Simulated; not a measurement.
Entries from a set of simulations; values are calculated unless marked as measured. Some values are withheld and marked by numbers in brackets.

## Polarisability and absorbance of two-dimensional NiH2SO (model structure)

The cell holds 5 atoms: 1 Ni, 1 S, 1 O and 2 H. Cell: a = 3.470 Å, b = 3.469 Å, c = 32.675 Å, α = 90.0°, β = 90.0°, γ = 60.0°. The O of the upper face replaced by S in a single layer of NiH2O2; then relaxed. Vacuum lies along c.

| Item | Value |
| --- | --- |
| method | DFT, PBE, plane-wave PAW, default files, scalar-relativistic, independent-particle optical response without local fields (and 2 further levels or steps) |
| program | unnamed code |
| settings of one run | response mesh 12×12×1, line width 0.1 eV, cutoff 420 eV, Gaussian occupations, smearing width 0.02 eV, geometry relaxed, collinear spin, starting moments 1 0 0 0 0 μB |
| cost | 3 runs, 2.7 min in all on 4 threads of Intel Xeon 6975P-C (Granite Rapids), shared host (the runs of this entry) |
| notes | Values taken over the cell’s volume include its vacuum. The program’s warnings: optics gap not shown off mesh. Excitons and phonon-assisted transitions are missing, and so are local fields; PBE gaps are as a rule too small, which pulls the onset down and the polarisability up. The magnetic state comes from one start and need not be the lowest. |
| gap on the path | 0.212 eV |
| static polarisability along x | 2.28 Å |
| onset (0.5 % absorbance, or the direct gap if higher) | [1] |
| strongest absorbance peak | 8.44 eV |
| peak absorbance | 10.4 % |

**Question.** What are the withheld values?

[1] onset (0.5 % absorbance, or the direct gap if higher) (NiH2SO (model structure)): 1.58 eV. The absorbance passes 0.5 % only at 1.58 eV, 0.51 eV above the least direct gap: the lowest transitions are weak or forbidden for this polarisation, or few states take part.

[Hosts, paths, dates, database ids (printed as entryN), source tags and the programs' standing remarks are cut or masked in the printed files.]
